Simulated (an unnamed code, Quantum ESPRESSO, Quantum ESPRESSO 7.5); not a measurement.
# Tuning the work function of Au(111)

Aim: how a monolayer of each of several elements shifts the work function of Au(111).

Method: plane-wave DFT, PBE, GBRV ultrasoft pseudopotentials (geometry by the unnamed code with PAW datasets; geometry under PBE), in Quantum ESPRESSO 7.5.

The experiments to compare with:

“Properties of real metallic surfaces: Effects of density functional semilocality and van der Waals nonlocality” (2017, arxiv:1702.08515) quotes from earlier work for Au (clean (111) face, which reconstructs): work function (clean (111) face, which reconstructs) 5.33 eV.

## (1) The starting structure

The cell holds 5 atoms: 5 Au. Cell: a = 2.885 Å, b = 2.885 Å, c = 25.422 Å, α = 90.0°, β = 90.0°, γ = 60.0°. It derives from Au. Vacuum lies along c.

This is the clean slab. Each overlayer is one atom a surface cell, set on the fcc site and held there by symmetry.

## (2) Relaxation with the unnamed code, clean face

A relaxation in the unnamed code fixes the structure of this slab for the runs on it.

input.yaml

```yaml
crystal:
  lattice:
    - [2.8849956672, 0.0, 0.0]
    - [1.4424978336, 2.4984795376, 0.0]
    - [0.0, 0.0, 25.4223563932]
  atoms:
    - { symbol: Au, position: [0.6666666667, 0.6666666667, 0.3146836539] }
    - { symbol: Au, position: [0.0, 0.0, 0.4073418269] }
    - { symbol: Au, position: [0.3333333333, 0.3333333333, 0.5] }
    - { symbol: Au, position: [0.6666666667, 0.6666666667, 0.5926581731] }
    - { symbol: Au, position: [0.0, 0.0, 0.6853163461] }
kpoints:
  mp_grid: { grid: [12, 12, 1] }
hamiltonian:
  xc: pbe
scf:
  occupations: { method: fermi_dirac, width: 0.1 }
  convergence: { dr2_threshold: 1.0e-08 }
efield:
  axis: 3
  dipole_correction: true
  ramp_position: 0.97
  ramp_width: 0.04
relax:
  f_tol: 0.01
  constraints: [{ sites: [0, 1, 2] }]
output:
  write_potential: true
  write_density: true
  volumetric_format: npy
```

Launch:

```sh
$ dft run input.yaml --threads 4 --pin off --max-ram 8192MiB --backend cpu --events-out ev --progress --plain --runs-dir out
```

Numbers of over 12 decimals in the logs are rounded to 6 here.

Log:

```text
Engine: dft, x86_64-unknown-linux-gnu
Pseudopotentials: kind: paw
Pseudopotential: Au, paw, valence charge 19, recommended cutoff 420 eV (normal), Au.paw
Functional definition: PBE
  parameter kappa = 0.804
  parameter beta = 0.066725
  exchange = pbe_x(kappa = kappa, mu = beta*pi^2/3)
  correlation = pbe_c(beta = beta)
Crystal: 5 atoms, lattice volume = 183.247 Å³
Basis set: ecut = 420 eV, 3577 PW (Γ), exchange–correlation on 40×40×360 points (8 copies of the dense FFT grid, shifted against one another)
Bands: 57, of which v1, the nominal top of the filled ones, is band 48 counted from 1 (47 counted from 0)
Symmetry: 6 space group operations
k-points: 19 of 144 (time reversal used)
Non-local potential: Au, projectors of the file, l = 0: 3, l = 1: 2, l = 2: 2, l = 3: 1
PAW form: soft (Blöchl's): semilocal exchange-correlation on the pseudo side does not see the compensation charge
PAW one-centre angular grid: Au, 590 points (default); XC on 64 Gauss nodes
Initial density: superposition of atomic densities (neutral atoms: chi_scale 0, normalization atom), corrected by the library's trained network
Initial wavefunctions: pseudopotential atomic-orbital guess
Functional: x = pbe(κ = 0.804, μ = 0.219515), c = pbe(β = 0.066725)
SCF iter   1: F=—  HF=-65745.974523 eV  |F-HF|=—  |Δ(HF+E_count)|=         —  Δρ=3.56e-3  dr2=5.27e-1  ethr=1.77e-3  p=0.000 e·Å  D=7.89e-5 V/Å  ΔV_dip=-0.00 eV  dr2_dipole=3.68e-6  V_vac-E_F(+/−)=4.68/4.69 eV  ⟨swp⟩=8.4  Hψ=4542  notcnv=0  defer=18
efield: sawtooth ramp at fractional position 0.9700 (set: `efield.ramp_position`, or a place that a band, a saddle search or an elastic batch's reference lends), width 0.0400; the density the first Hamiltonian is built on has a dipole p = 0.000 e·Å; the dipole correction subtracts the counter field D = 7.89e-5 V/Å, which shifts the + side's vacuum level by -0.00 eV against the − side's; the planar-averaged density in the ramp window peaks in size at 9.1e-6 e/Å³
preconditioner: auto → LDOS  [metal: Δε(μ)=0.031 eV  Ē_g=9.196 eV  σ=0.100 eV  W_gap=0.08  n_scr=18 (ndim 8)  ℏωp=20.3 eV  f_vac=0.499  D(μ)=1.98/eV (n_scr^D=10)  β→1.0]
SCF iter   2: F=—  HF=-65745.956156 eV  |F-HF|=—  |Δ(HF+E_count)|=   1.84e-2  Δρ=2.46e-3  dr2=2.53e-2  ethr=5.54e-4  p=0.000 e·Å  D=3.61e-5 V/Å  ΔV_dip=-0.00 eV  dr2_dipole=6.20e-7  V_vac-E_F(+/−)=5.23/5.23 eV  ⟨swp⟩=2.2  Hψ=1402  notcnv=0  defer=41
SCF iter   3: F=—  HF=-65745.952846 eV  |F-HF|=—  |Δ(HF+E_count)|=   3.31e-3  Δρ=8.36e-4  dr2=3.40e-3  ethr=2.67e-5  p=-0.000 e·Å  D=-2.80e-5 V/Å  ΔV_dip=0.00 eV  dr2_dipole=5.09e-7  V_vac-E_F(+/−)=5.13/5.13 eV  ⟨swp⟩=2.5  Hψ=1892  notcnv=0  defer=41
SCF iter   4: F=—  HF=-65745.952357 eV  |F-HF|=—  |Δ(HF+E_count)|=   4.90e-4  Δρ=2.86e-4  dr2=4.85e-4  ethr=3.58e-6  p=0.000 e·Å  D=1.52e-5 V/Å  ΔV_dip=-0.00 eV  dr2_dipole=7.36e-9  V_vac-E_F(+/−)=5.17/5.17 eV  ⟨swp⟩=2.2  Hψ=1619  notcnv=0  defer=41
SCF iter   5: F=—  HF=-65745.952297 eV  |F-HF|=—  |Δ(HF+E_count)|=   6.01e-5  Δρ=8.05e-5  dr2=2.05e-5  ethr=5.10e-7  p=0.000 e·Å  D=1.69e-6 V/Å  ΔV_dip=-0.00 eV  dr2_dipole=1.43e-9  V_vac-E_F(+/−)=5.18/5.18 eV  ⟨swp⟩=2.3  Hψ=1640  notcnv=0  defer=41
SCF iter   6: F=—  HF=-65745.952301 eV  |F-HF|=—  |Δ(HF+E_count)|=   4.63e-6  Δρ=1.90e-5  dr2=1.35e-6  ethr=2.15e-8  p=0.000 e·Å  D=2.24e-6 V/Å  ΔV_dip=-0.00 eV  dr2_dipole=7.27e-12  V_vac-E_F(+/−)=5.18/5.18 eV  ⟨swp⟩=2.8  Hψ=2042  notcnv=0  defer=41
SCF iter   7: F=—  HF=-65745.952388 eV  |F-HF|=—  |Δ(HF+E_count)|=   8.72e-5  Δρ=5.40e-6  dr2=4.81e-8  ethr=1.42e-9  p=0.000 e·Å  D=1.65e-6 V/Å  ΔV_dip=-0.00 eV  dr2_dipole=6.97e-12  V_vac-E_F(+/−)=5.18/5.18 eV  ⟨swp⟩=2.3  Hψ=1587  notcnv=0  defer=39
SCF iter   8: F=-65745.952388 eV  HF=-65745.952388 eV  |F-HF|=1.18e-8  |Δ(HF+E_count)|=   5.31e-8  Δρ=1.68e-6  dr2=6.77e-9  ethr=1.05e-11  p=0.000 e·Å  D=8.62e-7 V/Å  ΔV_dip=-0.00 eV  dr2_dipole=2.61e-13  V_vac-E_F(+/−)=5.18/5.18 eV  ⟨swp⟩=10.3  Hψ=7717  notcnv=0
SCF 1 converged in 8 iterations: F = -65745.952388 eV  dr2 = 6.77e-9
  greatest PAW one-centre occupation: 1.000 electrons in one spin orbital (limit 2), on the Au atom at site 2 (counted from 0), in its partial waves of l = 0
relax step   1: F+E_penalty+E_count = -65745.95238841 eV  Δ(F+E_penalty+E_count) = +0.000e0 eV  max|allowed force component| = 5.053e-1 eV/Å  Δτ_max = 0.0000 Å  (8 SCF iters, accepted)
Initial density: handed on by an earlier stage of this run
Initial wavefunctions: those handed on with the density
iter 1 solved again at ethr=6.01e-5 eV; its pass at ethr=3.10e-3 eV (dr2=5.71e-2 eV) is discarded
SCF iter   1: F=—  HF=-65746.014086 eV  |F-HF|=—  |Δ(HF+E_count)|=         —  Δρ=5.31e-3  dr2=7.32e-2  ethr=6.01e-5  p=-0.000 e·Å  D=-2.07e-6 V/Å  ΔV_dip=0.00 eV  dr2_dipole=9.61e-3  V_vac-E_F(+/−)=5.21/5.21 eV  ⟨swp⟩=2.0  Hψ=4394  notcnv=0  defer=33
efield: sawtooth ramp at fractional position 0.9700 (set: `efield.ramp_position`, or a place that a band, a saddle search or an elastic batch's reference lends), width 0.0400; the density the first Hamiltonian is built on has a dipole p = -0.000 e·Å; the dipole correction subtracts the counter field D = -2.07e-6 V/Å, which shifts the + side's vacuum level by +0.00 eV against the − side's; the planar-averaged density in the ramp window peaks in size at 9.7e-6 e/Å³
eigensolver tolerance schedule calibrated: the retry pair's looser diagonalisation under-reported the residual by θ = 0.22 (0.13/decade); ethr = c·dr2/N_el runs at the constant in force after the calibration composes with the one it found (an armed cap, an earlier calibration), c = 6.0e-2
preconditioner: auto → LDOS  [metal: Δε(μ)=0.051 eV  Ē_g=9.210 eV  σ=0.100 eV  W_gap=0.13  n_scr=18 (ndim 8)  ℏωp=20.3 eV  f_vac=0.492  D(μ)=1.84/eV (n_scr^D=10)  β→1.0]
SCF iter   2: F=—  HF=-65746.021471 eV  |F-HF|=—  |Δ(HF+E_count)|=   7.39e-3  Δρ=4.15e-3  dr2=1.08e-1  ethr=4.66e-5  p=0.004 e·Å  D=3.55e-3 V/Å  ΔV_dip=-0.09 eV  dr2_dipole=8.99e-3  V_vac-E_F(+/−)=5.10/5.19 eV  ⟨swp⟩=2.9  Hψ=1887  notcnv=0  defer=33
SCF iter   3: F=—  HF=-65746.000078 eV  |F-HF|=—  |Δ(HF+E_count)|=   2.14e-2  Δρ=8.73e-4  dr2=3.67e-3  ethr=4.66e-5  p=-0.004 e·Å  D=-3.69e-3 V/Å  ΔV_dip=0.09 eV  dr2_dipole=5.06e-4  V_vac-E_F(+/−)=5.29/5.19 eV  ⟨swp⟩=2.4  Hψ=1783  notcnv=0  defer=33
SCF iter   4: F=—  HF=-65745.999715 eV  |F-HF|=—  |Δ(HF+E_count)|=   3.62e-4  Δρ=3.60e-4  dr2=5.74e-4  ethr=2.33e-6  p=-0.004 e·Å  D=-3.77e-3 V/Å  ΔV_dip=0.10 eV  dr2_dipole=3.27e-8  V_vac-E_F(+/−)=5.29/5.19 eV  ⟨swp⟩=2.9  Hψ=1914  notcnv=0  defer=34
[...]
SCF iter   2: F=—  HF=-65746.009240 eV  |F-HF|=—  |Δ(HF+E_count)|=   7.59e-4  Δρ=1.94e-3  dr2=2.00e-2  ethr=1.54e-5  p=-0.001 e·Å  D=-8.11e-4 V/Å  ΔV_dip=0.02 eV  dr2_dipole=4.32e-3  V_vac-E_F(+/−)=5.22/5.20 eV  ⟨swp⟩=2.6  Hψ=2069  notcnv=0  defer=42
SCF iter   3: F=—  HF=-65746.005459 eV  |F-HF|=—  |Δ(HF+E_count)|=   3.78e-3  Δρ=4.37e-4  dr2=7.12e-4  ethr=1.54e-5  p=-0.005 e·Å  D=-4.47e-3 V/Å  ΔV_dip=0.11 eV  dr2_dipole=7.41e-5  V_vac-E_F(+/−)=5.31/5.19 eV  ⟨swp⟩=2.1  Hψ=1665  notcnv=0  defer=42
SCF iter   4: F=—  HF=-65746.005347 eV  |F-HF|=—  |Δ(HF+E_count)|=   1.12e-4  Δρ=1.92e-4  dr2=1.26e-4  ethr=7.49e-7  p=-0.004 e·Å  D=-3.95e-3 V/Å  ΔV_dip=0.10 eV  dr2_dipole=1.47e-5  V_vac-E_F(+/−)=5.29/5.19 eV  ⟨swp⟩=3.1  Hψ=2030  notcnv=0  defer=42
SCF iter   5: F=—  HF=-65746.005319 eV  |F-HF|=—  |Δ(HF+E_count)|=   2.79e-5  Δρ=6.30e-5  dr2=1.35e-5  ethr=1.33e-7  p=-0.004 e·Å  D=-4.25e-3 V/Å  ΔV_dip=0.11 eV  dr2_dipole=1.11e-6  V_vac-E_F(+/−)=5.30/5.19 eV  ⟨swp⟩=2.1  Hψ=1479  notcnv=0  defer=42
SCF iter   6: F=—  HF=-65746.005332 eV  |F-HF|=—  |Δ(HF+E_count)|=   1.27e-5  Δρ=1.22e-5  dr2=7.95e-7  ethr=1.42e-8  p=-0.004 e·Å  D=-4.32e-3 V/Å  ΔV_dip=0.11 eV  dr2_dipole=1.01e-7  V_vac-E_F(+/−)=5.30/5.19 eV  ⟨swp⟩=2.1  Hψ=1608  notcnv=0  defer=42
SCF iter   7: F=—  HF=-65746.005431 eV  |F-HF|=—  |Δ(HF+E_count)|=   9.95e-5  Δρ=3.45e-6  dr2=2.23e-8  ethr=8.37e-10  p=-0.004 e·Å  D=-4.34e-3 V/Å  ΔV_dip=0.11 eV  dr2_dipole=4.12e-10  V_vac-E_F(+/−)=5.30/5.19 eV  ⟨swp⟩=2.4  Hψ=1663  notcnv=0  defer=42
SCF iter   8: F=-65746.005431 eV  HF=-65746.005431 eV  |F-HF|=6.85e-9  |Δ(HF+E_count)|=   3.08e-8  Δρ=9.75e-7  dr2=1.70e-9  ethr=1.05e-11  p=-0.004 e·Å  D=-4.34e-3 V/Å  ΔV_dip=0.11 eV  dr2_dipole=1.87e-10  V_vac-E_F(+/−)=5.30/5.19 eV  ⟨swp⟩=10.3  Hψ=7622  notcnv=0
SCF 3 converged in 8 iterations: F = -65746.005431 eV  dr2 = 1.70e-9
relax step   3: F+E_penalty+E_count = -65746.00543134 eV  Δ(F+E_penalty+E_count) = -5.748e-3 eV  max|allowed force component| = 3.551e-2 eV/Å  Δτ_max = 0.0666 Å  (8 SCF iters, accepted)
SCF iter   1: F=—  HF=-65746.005481 eV  |F-HF|=—  |Δ(HF+E_count)|=         —  Δρ=1.69e-4  dr2=1.80e-4  ethr=6.93e-7  p=-0.004 e·Å  D=-4.34e-3 V/Å  ΔV_dip=0.11 eV  dr2_dipole=6.56e-5  V_vac-E_F(+/−)=5.30/5.19 eV  ⟨swp⟩=3.2  Hψ=2387  notcnv=0  defer=42
efield: sawtooth ramp at fractional position 0.9700 (set: `efield.ramp_position`, or a place that a band, a saddle search or an elastic batch's reference lends), width 0.0400; the density the first Hamiltonian is built on has a dipole p = -0.004 e·Å; the dipole correction subtracts the counter field D = -4.34e-3 V/Å, which shifts the + side's vacuum level by +0.11 eV against the − side's; the planar-averaged density in the ramp window peaks in size at 9.2e-6 e/Å³
preconditioner: auto → LDOS  [metal: Δε(μ)=0.035 eV  Ē_g=9.183 eV  σ=0.100 eV  W_gap=0.09  n_scr=18 (ndim 8)  ℏωp=20.3 eV  f_vac=0.489  D(μ)=1.87/eV (n_scr^D=10)  β→1.0]
SCF iter   2: F=—  HF=-65746.005481 eV  |F-HF|=—  |Δ(HF+E_count)|=   1.29e-7  Δρ=1.16e-4  dr2=8.26e-5  ethr=1.89e-7  p=-0.005 e·Å  D=-4.55e-3 V/Å  ΔV_dip=0.12 eV  dr2_dipole=9.20e-6  V_vac-E_F(+/−)=5.31/5.19 eV  ⟨swp⟩=2.2  Hψ=1923  notcnv=0  defer=42
SCF iter   3: F=—  HF=-65746.005467 eV  |F-HF|=—  |Δ(HF+E_count)|=   1.36e-5  Δρ=3.49e-5  dr2=6.14e-6  ethr=8.69e-8  p=-0.005 e·Å  D=-4.49e-3 V/Å  ΔV_dip=0.11 eV  dr2_dipole=9.11e-8  V_vac-E_F(+/−)=5.31/5.19 eV  ⟨swp⟩=2.1  Hψ=1709  notcnv=0  defer=42
SCF iter   4: F=—  HF=-65746.005543 eV  |F-HF|=—  |Δ(HF+E_count)|=   7.61e-5  Δρ=7.31e-6  dr2=1.58e-7  ethr=6.46e-9  p=-0.005 e·Å  D=-4.47e-3 V/Å  ΔV_dip=0.11 eV  dr2_dipole=3.10e-8  V_vac-E_F(+/−)=5.31/5.19 eV  ⟨swp⟩=3.1  Hψ=1902  notcnv=0  defer=42
SCF iter   5: F=—  HF=-65746.005543 eV  |F-HF|=—  |Δ(HF+E_count)|=   4.33e-8  Δρ=2.37e-6  dr2=1.28e-8  ethr=1.67e-10  p=-0.005 e·Å  D=-4.48e-3 V/Å  ΔV_dip=0.11 eV  dr2_dipole=1.17e-10  V_vac-E_F(+/−)=5.31/5.19 eV  ⟨swp⟩=2.1  Hψ=1709  notcnv=0  defer=42
SCF iter   6: F=-65746.005543 eV  HF=-65746.005543 eV  |F-HF|=4.50e-9  |Δ(HF+E_count)|=   1.25e-8  Δρ=7.84e-7  dr2=1.73e-9  ethr=1.05e-11  p=-0.005 e·Å  D=-4.47e-3 V/Å  ΔV_dip=0.11 eV  dr2_dipole=2.19e-10  V_vac-E_F(+/−)=5.31/5.19 eV  ⟨swp⟩=9.7  Hψ=7142  notcnv=0
SCF 4 converged in 6 iterations: F = -65746.005543 eV  dr2 = 1.73e-9
relax step   4: F+E_penalty+E_count = -65746.00554332 eV  Δ(F+E_penalty+E_count) = -1.120e-4 eV  max|allowed force component| = 1.709e-3 eV/Å  Δτ_max = 0.0063 Å  (6 SCF iters, accepted)
NSCF: frozen V_eff on 19 k-points
the band table was solved once a step of the walk had ended and its energy, with any forces and stress, was formed, with the checks that follow a solve (5651 applications of the Hamiltonian). They found nothing against the state; the energy, forces and stress were not computed again (output.eigenvalues in the input reference)
WARN: The output density's exchange-correlation potential varies sharply where the density is thin. Do not read a vacuum level from v_tot or v_xc, or from such a field of the output density. On a cell that repeats whose density bears no net charge and no dipole along the vacuum's axis use v_es (v_loc + v_h of the components); under efield.dipole_correction with no amplitude use v_es + v_field, which holds any externa [...]
SCF converged after 6 iterations
Free energy (F): -65746.005543 eV
Harris-Foulkes:  -65746.005543 eV  (|F-HF|=4.50e-9)
Internal energy: -65745.947441 eV  (E = F + TS)
E sigma→0 (E₀):  -65745.976492 eV
Entropy (-TS):   -0.058103 eV (-11.621 meV/atom)
Fermi energy:    6.720432 eV
Dipole field:    D = -0.004453 V/Å  (p = -0.004509 e·Å, saw-weighted, corrected)
Work function:   Φ+ = 5.3065 eV   Φ− = 5.1933 eV
Levels:          The Fermi level and band energies are counted from a zero that moves with the ramp; work functions are not
--- Per-component energies (eV) ---
  E_band       = -2326.216745
  E_kinetic    = 3022.034476
  E_local      = -144213.227045  (includes V_loc(G=0)·N_el)
  E_nonlocal   = 371.613605
  E_hartree    = 70837.656980
  E_xc         = -1138.141994
  E_vxc        = -1373.438812  (∫ρ·V_xc dr)
  E_paw        = -48533.996622  (= ΣΔE_a)
  E_vpaw       = -1808.661093  (= ΣTr[D̂ρ^β])
  E_aug_tail   = 0.007272  (compensation charges beyond the density's cutoff)
  E_efield     = 0.000010  (sawtooth field / dipole correction)
  E_vefield    = 0.138680  (∫n·V_field dr)
  E_ewald      = 53908.105877
  E_smearing   = -0.058103  (= −TS)
  E_closure    = 0.000000  (closes the sum)
  Σ components = -65746.005543   (vs F -65746.005543, Δ=0.00e0)
--- Forces (eV/Å), atoms counted from 1 ---
  atom   1  Au     0.00000000     0.00000000    -0.50570261
  atom   2  Au     0.00000000    -0.00000000     0.14486907
  atom   3  Au     0.00000000     0.00000000     0.36127714
  atom   4  Au     0.00000000     0.00000000    -0.00170884
  atom   5  Au     0.00000000    -0.00000000     0.00126601
  max |Σ_I F_I| component: 7.73e-7 eV/Å
--- Band table (eV; the first three rows and the last of 19) ---
  k-point 0: bands = [... 44 lower, 4.2022, 4.6146, 4.6146, 4.7784, 4.7784, 5.7832, 6.7348, 10.9258, ... 5 higher]
  k-point 1: bands = [... 44 lower, 4.2253, 4.3628, 4.6103, 4.7839, 4.7950, 6.2175, 7.3576, 11.0266, ... 5 higher]
  k-point 2: bands = [... 44 lower, 4.1768, 4.3541, 4.5944, 4.7983, 5.3494, 6.9596, 8.6113, 11.3597, ... 5 higher]
  k-point 18: bands = [... 44 lower, 4.6608, 9.6065, 9.6129, 9.6571, 10.1843, 10.2605, 11.3922, 11.8341, ... 5 higher]
--- Relaxed structure (4 steps of the walk, 4 accepted, 0 SCFs on fresh bases) ---
  F+E_penalty+E_count = -65746.00554332 eV   max|allowed force component| = 1.709e-3 eV/Å
  atoms:
    - { symbol: Au, position: [0.666667, 0.666667, 0.3146836539] }
    - { symbol: Au, position: [0.0, 0.0, 0.407342] }
    - { symbol: Au, position: [0.333333, 0.333333, 0.5] }
    - { symbol: Au, position: [0.666667, 0.666667, 0.596717] }
    - { symbol: Au, position: [-1.959558431260311e-18, 3.919116862520622e-18, 0.695724] }
```

It took 13 s on 4 threads of Intel Xeon 6975P-C (Granite Rapids), shared host; peak memory 0.71 GiB.

The steps of the relaxation:

```csv
step,energy less that of the first step (eV),largest force component (eV/Å)
1,0.0000,0.5053
2,-0.0473,0.2017
3,-0.0530,0.0355
4,-0.0532,0.0017
```

Forces are held to the 6 operations that the run works with; a distortion that breaks them can't arise in this run.

The atoms that moved most (Å):

```csv
atom,dx,dy,dz,length
Au5,0.000,0.000,0.265,0.265
Au4,0.000,0.000,0.103,0.103
```

The relaxed structure:

```xyz
5
Lattice="2.8850 0.0000 0.0000 1.4425 2.4985 0.0000 0.0000 0.0000 25.4224" Properties=species:S:1:pos:R:3
Au    2.8850    1.6657    8.0000
Au    0.0000    0.0000   10.3556
Au    1.4425    0.8328   12.7112
Au    2.8850    1.6657   15.1700
Au    0.0000    0.0000   17.6869
```

The relaxation lowers the energy by 11 meV an atom. Held were the atoms numbered 1, 2 and 3; the forces quoted are those on the free ones.

Numbers from this step:

- free energy: -65746.0055 eV
- energy at zero smearing: -65745.9765 eV
- smearing term TS: 0.05810 eV
- Fermi energy: 6.720 eV
- symmetry operations: 6
- work function of the upper face: 5.306 eV
- work function of the lower face: 5.193 eV
- dipole along the normal: -0.004509 e·Å

[end of part 1 of 9]

[Logs are printed without paths, hosts, clocks, repeated set-up lines and the standing remarks that a program may print on its own settings, such as how far it seeks lower states.]

[Hosts, paths, dates, database ids (printed as entryN), source tags and the programs' standing remarks are cut or masked in the printed files.]

[Maps of the electrostatic potential energy from the unnamed code leave out the sawtooth potential of an applied field or a dipole correction, so their vacuum need not be flat; planar profiles and work functions include it.]
